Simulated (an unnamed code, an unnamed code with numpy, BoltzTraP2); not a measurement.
# How the level of theory moves the band edges of ZnO (zincite), part 2 of 2

Which level of theory is worth its cost for the band edges of ZnO (zincite)?

unnamed code; DFT PBE, scalar-relativistic, plane waves, PAW (the session's first sound run).

So far, gap on the ground-state mesh (eV): step 2 (run at the given cell, PBE) 0.804; step 5 (effective masses, LDA) 0.735; step 6 (ground state, PBEsol) 0.699; step 7 (curvature at the band edges, PBEsol) 0.699; step 8 (ground state, r2SCAN) 1.23.

### Step 9. Effective masses, r2SCAN

Level of this step: DFT r2SCAN, scalar-relativistic, plane waves, PAW (unnamed code).

The geometry of step 7 again, with the functional and the cutoff changed.

File input.yaml:

```yaml
crystal:
  lattice:
    - [3.2493078425, 0.0, 0.0]
    - [-1.6246539213, 2.8139831363, 0.0]
    - [0.0, 0.0, 5.205709]
  atoms:
    - { symbol: Zn, position: [0.3333333333, 0.6666666667, 0.4989844651] }
    - { symbol: Zn, position: [0.6666666667, 0.3333333333, -0.0010155349] }
    - { symbol: O, position: [0.6666666667, 0.3333333333, 0.3800255349] }
    - { symbol: O, position: [0.3333333333, 0.6666666667, 0.8800255349] }
kpoints:
  mp_grid: { grid: [9, 9, 6] }
hamiltonian:
  xc: r2scan
scf:
  occupations: { method: gaussian, width: 0.01 }
  n_extra_bands: 10
output:
  eigenvalues: true
  eigenstates:
    kpoints:
      - [0.0, 0.0, 0.0]
      - [0.004137147, -0.002068574, 0.0]
      - [0.0, 0.003582875, 0.0]
      - [0.0, 0.0, 0.006628115]
      - [0.002925405, 0.001070772, 0.0]
      - [0.002925405, -0.003996177, 0.0]
      - [0.002925405, -0.001462702, 0.004686785]
      - [0.002925405, -0.001462702, -0.004686785]
      [... 98 more points cut here ...]
checkpoint:
  read: start.run
  write: ck
  compress: false
  write_wavefunctions: false
  write_every: 100000
```

The cutoff isn't typed and follows the default for these files.

Started as:

```
dft run input.yaml --threads 4 --pin off --max-ram 9216MiB --backend cpu --events-out ev --progress --plain --runs-dir out
```

Numbers of over 12 decimals in the logs are rounded to 6 here.

Output:

```text
[...]
Crystal: 4 atoms, lattice volume = 47.598 Å³
Basis set: ecut = 500 eV, 1213 PW (Γ), exchange–correlation on 96×96×160 points (64 copies of the dense FFT grid, shifted against one another)
Bands: 28, of which v1, the nominal top of the filled ones, is band 18 counted from 1 (17 counted from 0)
Symmetry: 12 space group operations
[...]
k-points: 48 of 486 (time reversal used)
[...]
--- Band table (eV; the first three rows and the last of 48) ---
  k-point 0: bands = [... 14 lower, 6.0432, 6.7590, 6.8506, 6.8506, 8.0833, 12.6883, 15.7028, 20.5286, ... 6 higher]
  k-point 1: bands = [... 14 lower, 6.0986, 6.2605, 6.7981, 6.7981, 8.6762, 12.4267, 15.9363, 20.5290, ... 6 higher]
  k-point 2: bands = [... 14 lower, 6.2492, 6.2492, 6.6532, 6.6532, 9.7072, 11.7359, 16.6060, 19.1761, ... 6 higher]
  k-point 47: bands = [... 14 lower, 4.1236, 4.1236, 5.5999, 5.5999, 15.3790, 15.3790, 15.5656, 15.5656, ... 6 higher]
[key lines of the parts left out:]
SCF converged after 2 iterations
Free energy (F): -7789.851266 eV
Fermi energy:    7.466993 eV
```

Wall time 7 s (4 threads of Arm Neoverse V2, shared host); peak memory 0.47 GiB; 27 s of CPU time.

This step gave:

```
gap                             : 1.233 eV
least direct gap at the extrema : 1.233 eV
```

Principal masses from central differences at 0.008 and 0.03 1/Å; none where several bands meet, where no mass tensor could be fitted or where the gap at the point is too small for a parabola. Band extrema:

```tsv
band	point	k1	k2	k3	valleys in the zone	degeneracy	E - E_VBM (eV)	direct gap there (eV)	m1 (m_e)	m2 (m_e)	m3 (m_e)	DOS mass of one valley (m_e)	conductivity mass (m_e)	non-parabolicity (1/eV)
conduction	Γ	0	0	0	1	1	1.233	1.233	0.186	0.186	0.186	0.186	0.186	-
valence	Γ	0	0	0	1	2	0	1.233	-	-	-	-	-	-
```

The gap goes from 0.80 eV at the first level to 1.23 eV.

### Step 10. Ground state, PBE with spin–orbit coupling

This step: DFT PBE, spin-orbit coupling, plane waves, PAW (unnamed code).

File input.yaml:

```yaml
crystal:
  lattice:
    - [3.2493078425, 0.0, 0.0]
    - [-1.6246539213, 2.8139831364, 0.0]
    - [0.0, 0.0, 5.205709]
  atoms:
    - { symbol: Zn, position: [0.3333333333, 0.6666666667, 0.4989844651] }
    - { symbol: Zn, position: [0.6666666667, 0.3333333333, -0.0010155349] }
    - { symbol: O, position: [0.6666666667, 0.3333333333, 0.3800255349] }
    - { symbol: O, position: [0.3333333333, 0.6666666667, 0.8800255349] }
kpoints:
  mp_grid: { grid: [9, 9, 6] }
hamiltonian:
  xc: pbe
  pseudopotentials: { kind: paw_fr }
scf:
  occupations: { method: gaussian, width: 0.01 }
output:
  forces: true
  stress: true
  eigenvalues: true
  populations: true
magnetization:
  noncollinear: true
  spin_orbit: true
```

Output:

```text
[...]
non-collinear run that drives no moment, with spin-orbit: no starting moment large enough to seed its density (crystal.atoms[].spin), no starting occupations that ask for one, no magnetisation constraint and no magnetic field, so the semilocal B_xc is pinned to zero
Crystal: 4 atoms, lattice volume = 47.598 Å³
[...]
k-point 2: bands = [... 32 lower, 7.0158, 7.0158, 7.0494, 7.0494, 9.6767, 9.6767, 11.5847, 11.5847, ... 4 higher]
  k-point 47: bands = [... 32 lower, 5.9993, 5.9993, 6.0132, 6.0132, 15.2315, 15.2315, 15.2362, 15.2362, ... 4 higher]
--- Löwdin populations: 4 sites ---
  site symbol       q [e]
     0     Zn     10.5734
     1     Zn     10.5734
     2      O      7.2542
     3      O      7.2542
  spilling = 0.009579 (of n_electrons = 36.000000)
[key lines of the parts left out:]
SCF converged after 9 iterations
Magnetization: |M| = 0.0000 μB,  M = (+0.0000, +0.0000, +0.0000) μB
Free energy (F): -7773.803852 eV
Fermi energy:    7.636540 eV
P = ⅓ Tr σ = 4.8869 GPa (48.869 kbar)
```

Elapsed: 8.4 s, on 4 threads; peak memory 0.6 GiB.

Numbers from this step:

| Property | Result |
| --- | --- |
| free energy | -7773.8039 eV |
| pressure | 4.887 GPa |
| energy per atom | -1943.4510 eV |
| gap on the ground-state mesh | 0.7841 eV |
| direct gap on the ground-state mesh | 0.7841 eV |

For the gap on the ground-state mesh, step 4 gave 0.735 eV; this run, with PBE spin-orbit, gives 0.784 eV.

### Step 11. Effective masses, PBE with spin–orbit coupling

input.yaml: that of step 10 with these lines changed.

```diff
@@ -3,3 +3,3 @@
     - [3.2493078425, 0.0, 0.0]
-    - [-1.6246539213, 2.8139831364, 0.0]
+    - [-1.6246539213, 2.8139831363, 0.0]
     - [0.0, 0.0, 5.205709]
@@ -17,7 +17,16 @@
   occupations: { method: gaussian, width: 0.01 }
+  n_extra_bands: 20
 output:
-  forces: true
-  stress: true
   eigenvalues: true
-  populations: true
+  eigenstates:
+    kpoints:
+      - [0.0, 0.0, 0.0]
+      - [0.004137147, -0.002068574, 0.0]
+      - [0.0, 0.003582875, 0.0]
+      - [0.0, 0.0, 0.006628115]
+      - [0.002925405, 0.001070772, 0.0]
+      - [0.002925405, -0.003996177, 0.0]
+      - [0.002925405, -0.001462702, 0.004686785]
+      - [0.002925405, -0.001462702, -0.004686785]
+      [... 98 more points cut here ...]
 magnetization:
@@ -25 +34,7 @@
   spin_orbit: true
+checkpoint:
+  read: start.run
+  write: ck
+  compress: false
+  write_wavefunctions: false
+  write_every: 100000
```

Output:

```text
[...]
Crystal: 4 atoms, lattice volume = 47.598 Å³
Basis set: ecut = 420 eV, 941 PW (Γ)
Bands: 56, of which v1, the nominal top of the filled ones, is band 36 counted from 1 (35 counted from 0)
Symmetry: 12 space group operations + 12 with time reversal
[...]
k-points: 48 of 486 (time reversal used)
[...]
k-point 0: bands = [... 32 lower, 7.2118, 7.2118, 7.2444, 7.2444, 8.0286, 8.0286, 12.4422, 12.4422, ... 16 higher]
  k-point 1: bands = [... 32 lower, 7.1591, 7.1591, 7.1906, 7.1906, 8.6720, 8.6720, 12.2115, 12.2115, ... 16 higher]
  k-point 2: bands = [... 32 lower, 7.0157, 7.0157, 7.0494, 7.0494, 9.6767, 9.6767, 11.5848, 11.5848, ... 16 higher]
  k-point 47: bands = [... 32 lower, 5.9993, 5.9993, 6.0131, 6.0131, 15.2314, 15.2314, 15.2361, 15.2361, ... 16 higher]
[key lines of the parts left out:]
SCF converged after 3 iterations
Magnetization: |M| = 0.0000 μB,  M = (+0.0000, +0.0000, +0.0000) μB
Free energy (F): -7773.803949 eV
Fermi energy:    7.636503 eV
```

Elapsed: 25 s, on 4 threads; peak memory 0.63 GiB; 1.7 min of CPU time.

Numbers from this step:

| Quantity | Value |
| --- | --- |
| gap | 0.7841 eV |
| valence splittings | 0.0327, 0.1079 eV below the top, at the valence-band maximum |
| least direct gap at the extrema | 0.7841 eV |

Principal masses from central differences at 0.008 and 0.03 1/Å; none where several bands meet, where no mass tensor could be fitted or where the gap at the point is too small for a parabola; none for the valence maximum, since another band lies close below it and the curvature changes within a few kT or between the two step lengths. Band extrema:

```tsv
band	point	k1	k2	k3	valleys in the zone	degeneracy	E - E_VBM (eV)	direct gap there (eV)	m1 (m_e)	m2 (m_e)	m3 (m_e)	DOS mass of one valley (m_e)	conductivity mass (m_e)	non-parabolicity (1/eV)
conduction	Γ	0	0	0	1	2	0.7841	0.7841	0.144	0.144	0.148	0.146	0.146	-
valence	Γ	0	0	0	1	2	0	0.7841	-	-	-	-	-	-
```

The gap goes from 0.80 eV at the first level to 0.78 eV, with spin–orbit coupling as the only change.

### Step 12. Self-consistent run, r2SCAN with spin–orbit coupling

The same cell under r2SCAN with spin–orbit coupling, with the cutoff that its files recommend.

This step: DFT r2SCAN, spin-orbit coupling, plane waves, PAW (unnamed code).

File input.yaml:

```yaml
crystal:
  lattice:
    - [3.2493078425, 0.0, 0.0]
    - [-1.6246539213, 2.8139831364, 0.0]
    - [0.0, 0.0, 5.205709]
  atoms:
    - { symbol: Zn, position: [0.3333333333, 0.6666666667, 0.4989844651] }
    - { symbol: Zn, position: [0.6666666667, 0.3333333333, -0.0010155349] }
    - { symbol: O, position: [0.6666666667, 0.3333333333, 0.3800255349] }
    - { symbol: O, position: [0.3333333333, 0.6666666667, 0.8800255349] }
kpoints:
  mp_grid: { grid: [9, 9, 6] }
hamiltonian:
  xc: r2scan
  pseudopotentials: { kind: paw_fr }
scf:
  occupations: { method: gaussian, width: 0.01 }
output:
  forces: true
  stress: true
  eigenvalues: true
  populations: true
magnetization:
  noncollinear: true
  spin_orbit: true
```

Output:

```text
[...]
Crystal: 4 atoms, lattice volume = 47.598 Å³
Basis set: ecut = 500 eV, 1213 PW (Γ), exchange–correlation on 96×96×160 points (64 copies of the dense FFT grid, shifted against one another)
Bands: 44, of which v1, the nominal top of the filled ones, is band 36 counted from 1 (35 counted from 0)
Symmetry: 12 space group operations + 12 with time reversal
[...]
k-point 2: bands = [... 32 lower, 6.6375, 6.6375, 6.6733, 6.6733, 9.7075, 9.7075, 11.7361, 11.7361, ... 4 higher]
  k-point 47: bands = [... 32 lower, 5.5949, 5.5949, 5.6095, 5.6095, 15.3646, 15.3646, 15.3916, 15.3916, ... 4 higher]
--- Löwdin populations: 4 sites ---
  site symbol       q [e]
     0     Zn     10.5420
     1     Zn     10.5420
     2      O      7.2906
     3      O      7.2906
  spilling = 0.009300 (of n_electrons = 36.000000)
[key lines of the parts left out:]
SCF converged after 9 iterations
Magnetization: |M| = 0.0000 μB,  M = (+0.0000, +0.0000, +0.0000) μB
Free energy (F): -7785.331523 eV
Fermi energy:    7.477543 eV
P = ⅓ Tr σ = -1.1413 GPa (-11.413 kbar)
```

The job ended after 19 s (4 threads; peak memory 0.76 GiB).

This step gave:

| Property | Result |
| --- | --- |
| free energy | -7785.3315 eV |
| pressure | -1.141 GPa |
| energy per atom | -1946.3329 eV |
| gap on the ground-state mesh | 1.213 eV |
| direct gap on the ground-state mesh | 1.213 eV |

Against step 10 (now r2SCAN spin-orbit and cutoff 500 eV), the gap on the ground-state mesh goes from 0.784 to 1.21 eV. The first move goes the expected way: in the generalised Kohn-Sham scheme the meta-GGA's τ-dependent potential widens gaps.

### Step 13. Curvature at the band edges, r2SCAN with spin–orbit coupling

The geometry of step 11 again, with the functional and the cutoff changed.

input.yaml: that of step 12 with these lines changed.

```diff
@@ -3,3 +3,3 @@
     - [3.2493078425, 0.0, 0.0]
-    - [-1.6246539213, 2.8139831364, 0.0]
+    - [-1.6246539213, 2.8139831363, 0.0]
     - [0.0, 0.0, 5.205709]
@@ -17,7 +17,16 @@
   occupations: { method: gaussian, width: 0.01 }
+  n_extra_bands: 20
 output:
-  forces: true
-  stress: true
   eigenvalues: true
-  populations: true
+  eigenstates:
+    kpoints:
+      - [0.0, 0.0, 0.0]
+      - [0.004137147, -0.002068574, 0.0]
+      - [0.0, 0.003582875, 0.0]
+      - [0.0, 0.0, 0.006628115]
+      - [0.002925405, 0.001070772, 0.0]
+      - [0.002925405, -0.003996177, 0.0]
+      - [0.002925405, -0.001462702, 0.004686785]
+      - [0.002925405, -0.001462702, -0.004686785]
+      [... 98 more points cut here ...]
 magnetization:
@@ -25 +34,7 @@
   spin_orbit: true
+checkpoint:
+  read: start.run
+  write: ck
+  compress: false
+  write_wavefunctions: false
+  write_every: 100000
```

Output:

```text
[...]
Crystal: 4 atoms, lattice volume = 47.598 Å³
Basis set: ecut = 500 eV, 1213 PW (Γ), exchange–correlation on 96×96×160 points (64 copies of the dense FFT grid, shifted against one another)
Bands: 56, of which v1, the nominal top of the filled ones, is band 36 counted from 1 (35 counted from 0)
Symmetry: 12 space group operations + 12 with time reversal
[...]
k-point 0: bands = [... 32 lower, 6.8367, 6.8367, 6.8714, 6.8714, 8.0838, 8.0838, 12.6886, 12.6886, ... 16 higher]
  k-point 1: bands = [... 32 lower, 6.7838, 6.7838, 6.8173, 6.8173, 8.6767, 8.6767, 12.4269, 12.4269, ... 16 higher]
  k-point 2: bands = [... 32 lower, 6.6376, 6.6376, 6.6734, 6.6734, 9.7075, 9.7075, 11.7361, 11.7361, ... 16 higher]
  k-point 47: bands = [... 32 lower, 5.5950, 5.5950, 5.6096, 5.6096, 15.3647, 15.3647, 15.3916, 15.3916, ... 16 higher]
[key lines of the parts left out:]
SCF converged after 2 iterations
Magnetization: |M| = 0.0000 μB,  M = (+0.0000, +0.0000, +0.0000) μB
Free energy (F): -7785.331523 eV
Fermi energy:    7.477604 eV
```

Elapsed: 32 s, on 4 threads; peak memory 0.8 GiB; 2.1 min of CPU time.

This step gave:

```
gap                                 : 1.212 eV
valence splittings                  : 0.0347, 0.1132 eV below the top, at the valence-band maximum
gap on the ground-state mesh        : 1.212 eV
direct gap on the ground-state mesh : 1.212 eV
least direct gap at the extrema     : 1.212 eV
```

Principal masses from central differences at 0.008 and 0.03 1/Å; none where several bands meet, where no mass tensor could be fitted or where the gap at the point is too small for a parabola; none for the valence maximum, since another band lies close below it and the curvature changes within a few kT or between the two step lengths. Band extrema:

```tsv
band	point	k1	k2	k3	valleys in the zone	degeneracy	E - E_VBM (eV)	direct gap there (eV)	m1 (m_e)	m2 (m_e)	m3 (m_e)	DOS mass of one valley (m_e)	conductivity mass (m_e)	non-parabolicity (1/eV)
conduction	Γ	0	0	0	1	2	1.212	1.212	0.186	0.186	0.186	0.186	0.186	-
valence	Γ	0	0	0	1	2	0	1.212	-	-	-	-	-	-
```

The gap goes from 0.80 eV at the first level to 1.21 eV.

### Step 14. The levels side by side

This step: a comparison of the levels above (unnamed code with numpy post-processing).

Conductivity masses. Electrons: from the curvature at the edge. Holes: thermal values at 300 K, over all valleys and branches. CPU times add up the ground-state, band and mass runs of each level on shared hosts; where the first level's ground state is a relaxation, they do not compare like with like.

```tsv
level	gap (eV)	VBM	CBM	electron conductivity mass (mₑ)	hole conductivity mass (mₑ)	CPU (s)
PBE, PAW	0.804	Γ	Γ	0.146	1.97	85
LDA, PAW	0.735	Γ	Γ	0.136	1.99	48
PBEsol, PAW	0.699	Γ	Γ	0.131	1.98	49
r2SCAN, PAW	1.233	Γ	Γ	0.186	1.97	86
PBE, spin-orbit coupling, PAW	0.784	Γ	Γ	0.146	2.12	304
r2SCAN, spin-orbit coupling, PAW	1.212	Γ	Γ	0.186	2.07	456
```

### Step 15. Results

* PBE, PAW: gap 0.80 eV, Γ to Γ, electron conductivity mass 0.146 mₑ
* LDA, PAW: gap 0.73 eV, Γ to Γ, electron conductivity mass 0.136 mₑ
* PBEsol, PAW: gap 0.70 eV, Γ to Γ, electron conductivity mass 0.131 mₑ
* r2SCAN, PAW: gap 1.23 eV, Γ to Γ, electron conductivity mass 0.186 mₑ
* PBE, spin-orbit coupling, PAW: gap 0.78 eV, Γ to Γ, electron conductivity mass 0.146 mₑ
* r2SCAN, spin-orbit coupling, PAW: gap 1.21 eV, Γ to Γ, electron conductivity mass 0.186 mₑ

What this shows: The electron mass follows the gap, from 0.13 to 0.19 mₑ, so it needs a level that gets the gap right. At the common cell the levels leave pressures from -7.1 to 4.9 GPa; each relaxed on its own would give another gap. Spin–orbit coupling changes the gap by -0.02 eV. Every level here is semilocal, and such functionals tend to give gaps that are too small, so their spread is no measure of the error. All levels share one cell, so the differences come from the level of theory, with the cutoffs and files that go with it.

Comparison with the measured values:

```
                 quantity  measured              PBE              LDA           PBEsol           r2SCAN   PBE spin-orbit  r2SCAN spin-orbit
band gap (least gap) (eV)      3.38  0.80 (-2.58 eV)  0.73 (-2.65 eV)  0.70 (-2.68 eV)  1.23 (-2.15 eV)  0.78 (-2.60 eV)    1.21 (-2.17 eV)
```

Cost of the run behind each value, in core time: PBE 18 s, LDA 16 s, PBEsol 16 s, r2SCAN 28 s, PBE spin-orbit 1.7 min, r2SCAN spin-orbit 2.1 min.

Measured values from pmc:10652265 (2023).

**Verdict.** For the band gap, of the levels listed nearest comes r2SCAN (-2.15 eV, a clear miss) and farthest PBEsol (-2.68 eV, a clear miss). Local and semilocal functionals usually give gaps below the measured ones. Zero-point and thermal motion shift the measured gap.

[Launcher and loader lines and one remark on files are left out of these logs.]

[Logs are printed without paths, hosts, clocks, repeated set-up lines and the standing remarks that a program may print on its own settings, such as how far it seeks lower states.]

[Hosts, paths, dates, database ids (printed as entryN), source tags and the programs' standing remarks are cut or masked in the printed files.]
